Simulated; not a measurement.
# Na2S: the band gap under zero-point and thermal motion, part 2 of 5

Wanted: the zero-point renormalisation and temperature dependence of the gap of Na2S.

DFT PBEsol, scalar-relativistic, plane waves, PAW; PAW set soft_1.

So far, gap on the ground-state mesh (eV): step 2 (run at the given cell) 2.36; step 3 (smearing width 0.01 eV, other band count) 2.36.

The database entry behind the starting cell differs from later determinations by our own check (about 0.15 % long), so it need not match the best structure at ambient conditions.

**4. Linear response at Γ**

The response to fields and displacements at Γ gives ε∞, the Born charges and the optical modes.

File input.yaml:

```yaml
crystal:
  lattice:
    - [0.0, 3.2735, 3.2735]
    - [3.2735, 0.0, 3.2735]
    - [3.2735, 3.2735, 0.0]
  atoms:
    - { symbol: Na, position: [0.25, 0.25, 0.25] }
    - { symbol: Na, position: [0.75, 0.75, 0.75] }
    - { symbol: S, position: [0.0, 0.0, 0.0] }
kpoints:
  mp_grid: { grid: [8, 8, 8] }
hamiltonian:
  xc: pbesol
  pseudopotentials: { kind: paw, paw: { folder: soft_1 }, xc_functional: pbe }
scf:
  occupations: { method: fixed }
output:
  eigenvalues: true
phonons:
  method: dfpt
  dielectric: true
  rigid_motions: translations
```

On the command line:

```
> dft run input.yaml --threads 4 --pin off --max-ram 10240MiB --backend cpu --events-out ev --progress --plain --runs-dir out
```

Numbers of over 12 decimals in the logs are rounded to 6 here.

Output:

```text
[...]
Crystal: 3 atoms, lattice volume = 70.156 Å³
Basis set: ecut = 420 eV, 1363 PW (Γ), exchange–correlation on 64×64×64 points (8 copies of the dense FFT grid, shifted against one another)
Bands: 16, of which v1, the nominal top of the filled ones, is band 12 counted from 1 (11 counted from 0)
Symmetry: 48 space group operations
k-points: 95 of 512 (irreducible under 4 space group operations, time reversal used)
[...]
SCF iter   1: F=—  HF=-3840.095776 eV  |F-HF|=—  |Δ(HF+E_count)|=         —  Δρ=3.78e-2  dr2=7.16e-1  ethr=3.10e-3  ⟨swp⟩=5.0  Hψ=7617  notcnv=0  defer=174
[...]
SCF iter   9: F=-3839.843753 eV  HF=-3839.843753 eV  |F-HF|=1.36e-12  |Δ(HF+E_count)|=  3.82e-11  Δρ=5.24e-8  dr2=2.75e-12  ethr=1.00e-12  ⟨swp⟩=9.1  Hψ=9031  notcnv=0
SCF 1 converged in 9 iterations: F = -3839.843753 eV  dr2 = 2.75e-12
[...]
DFPT response loops at Γ: preconditioner auto → none (the input reference at scf.mixing.eps_inf says where Resta's filter doesn't serve); β = 0.50; Broyden in place of MSR1
── the response to a field inside a basis, on 8×8×8 k-points: an SCF that follows is theirs, and a resumed run solves both again ──
Bands: 13, of which v1, the nominal top of the filled ones, is band 12 counted from 1 (11 counted from 0)
k-points: 60 of 512 (irreducible under 12 space group operations)
[...]
Eigensolver: Dense (60 Hₖ)
SCF iter   1: F=—  HF=-3839.841637 eV  |F-HF|=—  |Δ(HF+E_count)|=         —  Δρ=4.43e-5  dr2=1.79e-7  ethr=1.00e-1
[...]
SCF iter   2: F=-3839.841639 eV  HF=-3839.841638 eV  |F-HF|=3.59e-7  |Δ(HF+E_count)|=   1.03e-6  Δρ=2.17e-5  dr2=4.18e-8  ethr=7.47e-10
SCF 1 converged in 2 iterations: F = -3839.841639 eV  dr2 = 4.18e-8
[...]
SCF converged after 9 iterations
Free energy (F): -3839.843753 eV
[...]
Internal energy: -3839.843753 eV  (E = F + TS)
E sigma→0 (E₀):  -3839.843753 eV
Fermi energy:    1.871892 eV
[...]
--- Band table (eV; the first three rows and the last of 95) ---
  k-point 0: bands = [... 8 lower, -8.2482, 1.8719, 1.8719, 1.8719, 4.2332, 9.5049, 9.5049, 9.5049]
  k-point 1: bands = [... 8 lower, -8.2137, 1.4881, 1.8511, 1.8511, 4.7197, 9.2853, 9.5981, 9.5981]
  k-point 2: bands = [... 8 lower, -8.1284, 0.8490, 1.8027, 1.8027, 5.6018, 8.8183, 9.4193, 9.4193]
  k-point 94: bands = [... 8 lower, -7.9250, 0.8416, 0.8416, 1.2759, 6.5402, 9.0192, 9.0192, 9.0316]
--- Phonons (Γ-DFPT): 2 representative perturbations + reference, on 95 of 512 k-points (Σ response iterations 7) ---
  k mesh reduced under 4 symmetry operations, with k and −k counted as one. Each operation leaves every solved perturbation unchanged. A smaller set is not considered because the run solves the response to a homogeneous field
  ASR residual: 5.367e-5 → 0.000e0 eV/Å²; symmetrization residual: 1.887e-6 eV/Å²
  ASR residual per site (eV/Å²): 2.04e-5 2.04e-5 5.37e-5
  Γ frequencies (cm⁻¹): 0.00 0.00 0.00 183.46 183.46 183.46 196.42 196.42 196.42
  ε∞ (high-frequency dielectric tensor):
        3.554873     0.000000    -0.000000
        0.000000     3.554873    -0.000000
       -0.000000    -0.000000     3.554873
  ε⁰ (static dielectric tensor: ions relaxed, cell fixed):
        7.129692    -0.000000    -0.000000
       -0.000000     7.129692     0.000000
       -0.000000     0.000000     7.129692
  ε⁰ − ε∞ (ionic part):
        3.574818    -0.000000    -0.000000
       -0.000000     3.574818     0.000000
       -0.000000     0.000000     3.574818
  softest optical mode at Γ: 183.46 cm⁻¹; the repairs (sum rule, projections) moved no ω² at Γ by more than (0.81 cm⁻¹)²
  Born effective charges Z* (e; rows j = field, columns β = displacement):
    site 0:
         0.96364    0.00000    0.00000
        -0.00000    0.96364    0.00000
        -0.00000   -0.00000    0.96364
    site 1:
         0.96364    0.00000    0.00000
        -0.00000    0.96364    0.00000
         0.00000   -0.00000    0.96364
    site 2:
        -1.92729   -0.00000   -0.00000
         0.00000   -1.92729   -0.00000
        -0.00000    0.00000   -1.92729
  Z* charge neutrality: 8.082e-4 e pre-enforcement
  solved inside a basis spanned on kpoints, on 8×8×8 k-points, its susceptibility summed on 12×12×12: ε∞ is read to err by 7.9e-3, Z* by 1.0e-2 e (field_mesh: kpoints solves on kpoints); Z* is corrected for what the basis lacks
  optical modes at Γ without the LO–TO term, one row a degenerate level:
      ω (cm⁻¹)  modes    IR ((D/Å)²/amu)
        183.46      3             0.0000
        196.42      3            13.6101
  optical modes at Γ + LO–TO along q̂ = [1.0000, 0.0000, 0.0000]:
      ω (cm⁻¹)  modes    IR ((D/Å)²/amu)
        183.46      3             0.0000
        196.42      2             9.0734
        278.17      1             4.5367
  optical modes at Γ + LO–TO along q̂ = [0.0000, 1.0000, 0.0000]:
      ω (cm⁻¹)  modes    IR ((D/Å)²/amu)
        183.46      3             0.0000
        196.42      2             9.0734
        278.17      1             4.5367
  optical modes at Γ + LO–TO along q̂ = [0.0000, 0.0000, 1.0000]:
      ω (cm⁻¹)  modes    IR ((D/Å)²/amu)
        183.46      3             0.0000
        196.42      2             9.0734
        278.17      1             4.5367
```

The job ended after 21 s (4 threads of Arm Neoverse V1, shared host; peak memory 0.64 GiB).

Numbers from this step:

* point group: m-3m

ε∞:

```
3.55 0.00 0.00
0.00 3.55 0.00
0.00 0.00 3.55
```

ε₀ (ions relaxed, fixed cell):

```
7.13 0.00 0.00
0.00 7.13 0.00
0.00 0.00 7.13
```

Born charge (rows field, columns displacement) (e), principal values of the symmetric part by kind of site:

| atom | atoms with these values | low | middle | high | mean |
| --- | --- | --- | --- | --- | --- |
| Na1 | 2 | 0.96 | 0.96 | 0.96 | 0.96 |
| S3 | 1 | -1.93 | -1.93 | -1.93 | -1.93 |

In full for Na1:

```
0.96 0.00 0.00
0.00 0.96 0.00
0.00 0.00 0.96
```

Transverse modes. Infrared lines, with heights relative to the strongest:

| position (cm⁻¹) | label | IR intensity ((D/A)^2/amu), degenerate modes summed, relative |
| --- | --- | --- |
| 184 | T2g | 0.0 |
| 196 | T1u | 100 |

No LO-TO term; unit eigenvectors of the mass-weighted matrix. Modes at Γ, with each element's share of the kinetic energy:

| mode | frequency (cm⁻¹) | symmetry | Na % | S % |
| --- | --- | --- | --- | --- |
| 1 | 0.0 | T1u | 59 | 41 |
| 2 | 0.0 | T1u | 59 | 41 |
| 3 | 0.0 | T1u | 59 | 41 |
| 4 | 183.5 | T2g | 100 | 0 |
| 5 | 183.5 | T2g | 100 | 0 |
| 6 | 183.5 | T2g | 100 | 0 |
| 7 | 196.4 | T1u | 41 | 59 |
| 8 | 196.4 | T1u | 41 | 59 |
| 9 | 196.4 | T1u | 41 | 59 |

Displacements in mode 4 (183.5 cm⁻¹), the largest set to 1:
```
Na1  0.50  0.11 -1.00
Na2 -0.50 -0.11  1.00
S3   0.00  0.00  0.00
```

Displacements in mode 7 (196.4 cm⁻¹), the largest set to 1:
```
Na1  0.00 -0.70  0.03
Na2  0.00 -0.70  0.03
S3   0.00  1.00 -0.04
```

The ions raise the dielectric constant from 3.55 to 7.13, as means over the axes. At Γ itself the modes leave out the LO-TO term; with it the longitudinal polar modes lie above their transverse partners.

**5. Phonons**

input.yaml, the sections that differ from step 4:

```yaml
kpoints:
  mp_grid: { grid: [9, 9, 9] }
phonons:
  method: dfpt
  qmesh: [3, 3, 3]
  temperatures: { t_max: 1000, t_step: 50 }
  qpath:
    path:
      - [[0.0, 0.0, 0.0], [0.5, 0.0, 0.5], [0.625, 0.25, 0.625]]
      - [[0.375, 0.375, 0.75], [0.0, 0.0, 0.0], [0.5, 0.5, 0.5], [0.5, 0.25, 0.75], [0.5, 0.0, 0.5]]
    npoints: 10
# crystal, hamiltonian, scf, output: as in step 4
```

Output:

```text
Warning: phonons: the dynamical matrix that this run interpolates holds no multipole term above the dipole-dipole one, and a site of this crystal is no centre of inversion, so its interpolated transverse optical and acoustic branches and sound speeds can stay off near Gamma, and the density of states and the thermodynamics with them. What a run solves at a wave vector of phonons.qpoints, Gamma apart, where the deck admits one, is free of this, and under fd what a larger phonons.supercell samples
[...]
Crystal: 3 atoms, lattice volume = 70.156 Å³
Basis set: ecut = 420 eV, 1363 PW (Γ), exchange–correlation on 64×64×64 points (8 copies of the dense FFT grid, shifted against one another)
Bands: 16, of which v1, the nominal top of the filled ones, is band 12 counted from 1 (11 counted from 0)
Symmetry: 48 space group operations
k-points: 35 of 729
[...]
SCF iter   1: F=—  HF=-3840.095794 eV  |F-HF|=—  |Δ(HF+E_count)|=         —  Δρ=3.78e-2  dr2=7.17e-1  ethr=3.10e-3  ⟨swp⟩=5.0  Hψ=2805  notcnv=0  defer=60
[...]
SCF iter   9: F=-3839.843754 eV  HF=-3839.843754 eV  |F-HF|=2.73e-12  |Δ(HF+E_count)|=  4.00e-11  Δρ=5.41e-8  dr2=2.90e-12  ethr=1.00e-12  ⟨swp⟩=7.1  Hψ=3583  notcnv=0
SCF 1 converged in 9 iterations: F = -3839.843754 eV  dr2 = 2.90e-12
[...]
k-points: 75 of 729 (irreducible under 8 space group operations, time reversal used)
[...]
SCF iter   6: F=-3839.843754 eV  HF=-3839.843754 eV  |F-HF|=4.73e-11  |Δ(HF+E_count)|=  3.73e-11  Δρ=2.70e-7  dr2=6.00e-11  ethr=1.00e-12  ⟨swp⟩=5.4  Hψ=4571  notcnv=0
SCF 2 converged in 6 iterations: F = -3839.843754 eV  dr2 = 6.00e-11
[...]
Bands: 13, of which v1, the nominal top of the filled ones, is band 12 counted from 1 (11 counted from 0)
k-points: 110 of 1000 (irreducible under 12 space group operations)
[...]
Eigensolver: Dense (110 Hₖ)
SCF iter   1: F=—  HF=-3839.841542 eV  |F-HF|=—  |Δ(HF+E_count)|=         —  Δρ=5.08e-5  dr2=2.38e-7  ethr=1.00e-1
[...]
SCF iter   2: F=-3839.841544 eV  HF=-3839.841543 eV  |F-HF|=4.35e-7  |Δ(HF+E_count)|=   1.26e-6  Δρ=2.50e-5  dr2=5.57e-8  ethr=9.90e-10
SCF 1 converged in 2 iterations: F = -3839.841544 eV  dr2 = 5.57e-8
[...]
DFPT response loops at q = (0, 0, 0.333333) (fractional): preconditioner auto → Resta (q_TF=auto, 2.282 Å⁻¹)  ε∞=5.0 (no band partly filled); β = 1.00, the filter's whole step (`scf.mixing.beta` (0.50) is not read by the response loops at its default; to damp them type it under 1.00, their step now; it binds the ground state too); Broyden in place of MSR1
[...]
SCF converged after 9 iterations
Free energy (F): -3839.843754 eV
[...]
Internal energy: -3839.843754 eV  (E = F + TS)
E sigma→0 (E₀):  -3839.843754 eV
Fermi energy:    1.871881 eV
[...]
--- Band table (eV; the first three rows and the last of 35) ---
  k-point 0: bands = [... 8 lower, -8.2482, 1.8719, 1.8719, 1.8719, 4.2332, 9.5049, 9.5049, 9.5049]
  k-point 1: bands = [... 8 lower, -8.2207, 1.5561, 1.8553, 1.8553, 4.6311, 9.3278, 9.5863, 9.5863]
  k-point 2: bands = [... 8 lower, -8.1497, 0.9848, 1.8144, 1.8144, 5.4075, 8.9280, 9.5021, 9.5021]
  k-point 34: bands = [... 8 lower, -7.9307, 0.7170, 0.9492, 1.3390, 6.5548, 8.6742, 8.8228, 9.6177]
--- Phonons (Γ-DFPT): 2 representative perturbations + reference (Σ response iterations 7) ---
  ASR residual: 5.351e-5 → 0.000e0 eV/Å²; symmetrization residual: 1.252e-6 eV/Å²
  ASR residual per site (eV/Å²): 2.44e-5 2.44e-5 5.35e-5
  Γ frequencies (cm⁻¹): 0.00 0.00 0.00 183.46 183.46 183.46 196.42 196.42 196.42
  Unit cell's response to a homogeneous field: 3 representative field directions (Σ response iterations 15)
  ε∞ (high-frequency dielectric tensor):
        3.554839     0.000000     0.000000
        0.000000     3.554839    -0.000000
        0.000000    -0.000000     3.554839
  ε⁰ (static dielectric tensor): not given — the deck does not say what the cell's rigid motions are, and on a molecule in a box or a wire the rigid rotations would enter the sum over the modes at Γ. For a crystal or a slab, whose only rigid motions are the translations, set phonons.rigid_motions: translations.
  Born effective charges Z* (e; rows j = field, columns β = displacement):
    site 0:
         0.96362    0.00000    0.00000
        -0.00000    0.96362    0.00000
         0.00000    0.00000    0.96362
    site 1:
         0.96362    0.00000    0.00000
        -0.00000    0.96362    0.00000
         0.00000    0.00000    0.96362
    site 2:
        -1.92725   -0.00000   -0.00000
         0.00000   -1.92725   -0.00000
        -0.00000   -0.00000   -1.92725
  Z* charge neutrality: 9.507e-4 e pre-enforcement
  solved inside a basis spanned on the 9×9×9 k-mesh, on 10×10×10 k-points, its susceptibility summed on 14×14×14: ε∞ is read to err by 7.9e-3, Z* by 1.0e-2 e; Z* is corrected for what the basis lacks
  optical modes at Γ without the LO–TO term, one row a degenerate level:
      ω (cm⁻¹)  modes    IR ((D/Å)²/amu)
        183.46      3             0.0000
        196.42      3            13.6096
  optical modes at Γ + LO–TO along q̂ = [1.0000, 0.0000, 0.0000]:
      ω (cm⁻¹)  modes    IR ((D/Å)²/amu)
        183.46      3             0.0000
        196.42      2             9.0731
        278.17      1             4.5365
  optical modes at Γ + LO–TO along q̂ = [0.0000, 1.0000, 0.0000]:
      ω (cm⁻¹)  modes    IR ((D/Å)²/amu)
        183.46      3             0.0000
        196.42      2             9.0731
        278.17      1             4.5365
  optical modes at Γ + LO–TO along q̂ = [0.0000, 0.0000, 1.0000]:
      ω (cm⁻¹)  modes    IR ((D/Å)²/amu)
        183.46      3             0.0000
        196.42      2             9.0731
        278.17      1             4.5365
--- Phonons (arbitrary-q DFPT): 4 irreducible q on the 3×3×3 mesh ---
  q = [0.0000, 0.0000, 0.0000] (star 1, of the zone-centre solve; hermiticity 9.34e-7, symmetrization 8.40e-13): -0.00 0.00 0.00 183.46 183.46 183.46 196.42 196.42 196.42
  q = [0.0000, 0.0000, 0.3333] (star 8, 2 solved perturbations on 405 of 729 k-point pairs; hermiticity 9.74e-7, symmetrization 7.69e-10): 81.74 81.74 142.27 167.92 167.92 173.92 198.36 198.36 246.39
  q = [0.0000, 0.3333, 0.3333] (star 6, 4 solved perturbations in 720 linear systems a pass and spin channel, the states on 225 of 729 k-point pairs; hermiticity 6.34e-7, symmetrization 1.37e-9): 91.84 91.84 130.42 163.98 164.42 164.42 206.16 206.16 259.67
[...]
sum rule: each row above includes the acoustic sum rule's correction from the zone centre's row sums; it moved no ω² by more than (0.67 cm⁻¹)²
  mesh force constants: q→R imaginary residual 0.00e0; ASR residual 5.351e-5 → 0.000e0 eV/Å²; symmetrization residual 1.332e-15 eV/Å²
  interpolated dispersion: 63 rows × 9 modes
  density of states and harmonic sums: on the 18×18×18 q-mesh, interpolated from the force constants of a 3×3×3 supercell (with the dipole–dipole term)
  largest difference from the sums on the solved wave vectors: F 2.82e-2 eV, S 3.77e-5 and C_V 9.51e-6 eV/K
  zero-point energy: 0.091796 eV/cell   skipped modes (ω ≤ 0): 3   left out of the sums: 5.72e-5 of the cell's modes: C_V's classical limit lies that fraction below 3 k_B per atom; for a crystal, a wire or a layer, F and S can be off by more, and a phonons.interpolated_qmesh denser along its periods is the remedy for the sampling
```

The job ended after 97 s (4 threads; peak memory 1.2 GiB).

This step gave:

* ε static absent: rigid_motions_undeclared
* lowest on path: 0 cm⁻¹
* zero point energy: 0.09180 eV/cell
* unstable on mesh: no
* share imaginary: 0
* highest frequency: 277.2 cm⁻¹
* mean frequency: 164.5 cm⁻¹
* Debye temperature moment2: 319 K, from the second moment of the spectrum
* log mean frequency: 156 cm⁻¹

LO-TO term included. The phonon branches at the labelled points (cm⁻¹):

| point | branch 1 | branch 2 | branch 3 | branch 4 | branch 5 | branch 6 | branch 7 | branch 8 | branch 9 |
| --- | --- | --- | --- | --- | --- | --- | --- | --- | --- |
| Γ | 0 | 0 | 0 | 184 | 184 | 184 | 196 | 196 | 278 |
| halfway | 71 | 71 | 127 | 151 | 169 | 169 | 205 | 205 | 267 |
| X | 106 | 116 | 116 | 155 | 155 | 206 | 206 | 212 | 239 |
| halfway | 106 | 119 | 119 | 152 | 161 | 205 | 206 | 209 | 235 |
| U | 107 | 127 | 128 | 141 | 175 | 200 | 203 | 206 | 228 |
| jump to K | 107 | 127 | 128 | 141 | 175 | 200 | 203 | 206 | 228 |
| halfway | 75 | 80 | 129 | 157 | 164 | 188 | 200 | 201 | 253 |
| Γ | 0 | 0 | 0 | 184 | 184 | 184 | 196 | 196 | 278 |
| halfway | 64 | 64 | 109 | 173 | 173 | 178 | 199 | 199 | 260 |
| L | 100 | 100 | 162 | 162 | 162 | 197 | 197 | 198 | 214 |
| halfway | 111 | 113 | 133 | 154 | 176 | 184 | 207 | 208 | 220 |
| W | 107 | 115 | 150 | 150 | 160 | 199 | 199 | 217 | 221 |
| halfway | 107 | 116 | 128 | 157 | 158 | 202 | 207 | 209 | 232 |
| X | 106 | 116 | 116 | 155 | 155 | 206 | 206 | 212 | 239 |

The phonon branches as a text plot (rows in cm⁻¹):

```
    272 |*******                  *********
    261 |       **               *         **
    249 |         **           **            *
    238 |           *****    **               **              ***
    226 |                ****                   *      *******
    214 |            ***                         ****************
    203 | ****************************   ******* ****************
    191 |*        **       ********* ****       *****  **
    180 |****             ***     ************ *    ****
    168 |   ******      **   ** ****        ***** **    **
    156 |    **   ******       **              ********** *******
    145 |      **       *** ****              *    **    ***
    133 |       *          *    *            *       ****   **
    122 |      * *   ****** *                          **     ***
    110 |         ********** **  *          *       *************
     99 |    **  *          ****                ****
     87 |       *              *           *  **
     75 |   *  *                * **         *
     64 |                        *        * *
     52 |  * **                   ***      *
     41 |   *                     **     **
     29 | **                        **   *
     17 | *                          *  *
      6 |*                            **
         Γ           X  U|K            Γ         L        W     X
```

Tetrahedra on 18 18 18, mean over bins of 5 cm⁻¹. Phonon density of states against wavenumber; read off at these points:

wavenumber (cm⁻¹), phonon density of states (1/cm⁻¹/cell) and a bar:
```
        2      0.000 
       18      0.001 
       28      0.002 
       42      0.004 #
       52      0.006 #
       68      0.011 ##
       82      0.018 ###
       92      0.027 ####
      108      0.093 ##############
      118      0.057 #########
      122      0.030 #####
      132      0.043 #######
      148      0.037 ######
      158      0.074 ###########
      168      0.075 ###########
      172      0.069 ###########
      188      0.042 ######
      198      0.089 ##############
      202      0.195 ##############################
      212      0.027 ####
      228      0.035 #####
      238      0.023 ####
      252      0.014 ##
      262      0.011 ##
      278      0.001
```

On this path the spectrum ends at 278 cm⁻¹ (at Γ). No branch goes imaginary on this path.

(Continued in part 3 of 5.)

[Launcher and loader lines and one remark on files are left out of these logs.]

[Logs are printed without paths, hosts, clocks, repeated set-up lines and the standing remarks that a program may print on its own settings, such as how far it seeks lower states.]

[Hosts, paths, dates, database ids (printed as entryN), source tags and the programs' standing remarks are cut or masked in the printed files.]
